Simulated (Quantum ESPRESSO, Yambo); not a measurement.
SnS (Pnma), treated twice.

```xyz
8
Lattice="11.2000 0.0000 0.0000 0.0000 3.9870 0.0000 0.0000 0.0000 4.3340" Properties=species:S:1:pos:R:3 pbc="T T T"
Sn    1.3373    0.9968    0.5192
Sn    4.2627    2.9903    2.6862
Sn    6.9373    0.9968    1.6478
Sn    9.8627    2.9903    3.8148
S     9.5290    0.9968    2.0773
S     7.2710    2.9903    4.2443
S     3.9290    0.9968    0.0897
S     1.6710    2.9903    2.2567
```

The cell and positions come from the Crystallography Open Database and are kept as given unless a step says otherwise.

The first (Yambo, G0W0 on PBE, norm-conserving files, 1×4×4 mesh, 188 bands, screening to 88.4 eV, Godby-Needs plasmon pole) moved the gap on the mesh from 1.03 eV to 1.25 eV.

Q: What gap does the second give (Yambo, evGW0 on PBE, norm-conserving files, 1×4×4 mesh, 188 bands, screening to 88.4 eV, Godby-Needs plasmon pole, carried to self-consistency)?

1.29 eV, that is +0.05 eV from the first. Updating the levels in G widens the gap a little.

A denser mesh or path gives a starting gap of 0.77 eV: the GW mesh misses a band edge, so its gaps are not the fundamental one.

The 1×4×4 mesh is coarse for this cell, which bears on the long-range parts of exchange and screening.

Measured cost of this study's runs, whether or not they are used above (PBE, SnS, 8 atoms, cutoff 84 Ry), on shared hosts:

| program | run | k-mesh | bands | screening cutoff | frequencies | hardware | wall time |
| --- | --- | --- | --- | --- | --- | --- | --- |
| Quantum ESPRESSO's pw.x | SCF | 2×6×6 | – | – | – | 8 MPI ranks of Arm Neoverse V2 | 1.8 min |
| Quantum ESPRESSO's pw.x | states at fixed density | 1×4×4 | 188 | – | – | 8 MPI ranks of Arm Neoverse V2 | 49 s |

Each time is that of one step. Some steps read the files of earlier runs, which need not all be listed here.

[Paths, hosts, dates, memory and timing lines, banners, echoed tables and standing remarks are left out of the program output.]

[Logs are printed without paths, hosts, clocks, repeated set-up lines and the standing remarks that a program may print on its own settings, such as how far it seeks lower states.]

[Runs of the session that timed out or met a known fault of the program may be left out.]

[Hosts, paths, dates, database ids (printed as entryN), source tags and the programs' standing remarks are cut or masked in the printed files.]

[This study's Quantum ESPRESSO runs used version 7.5.]
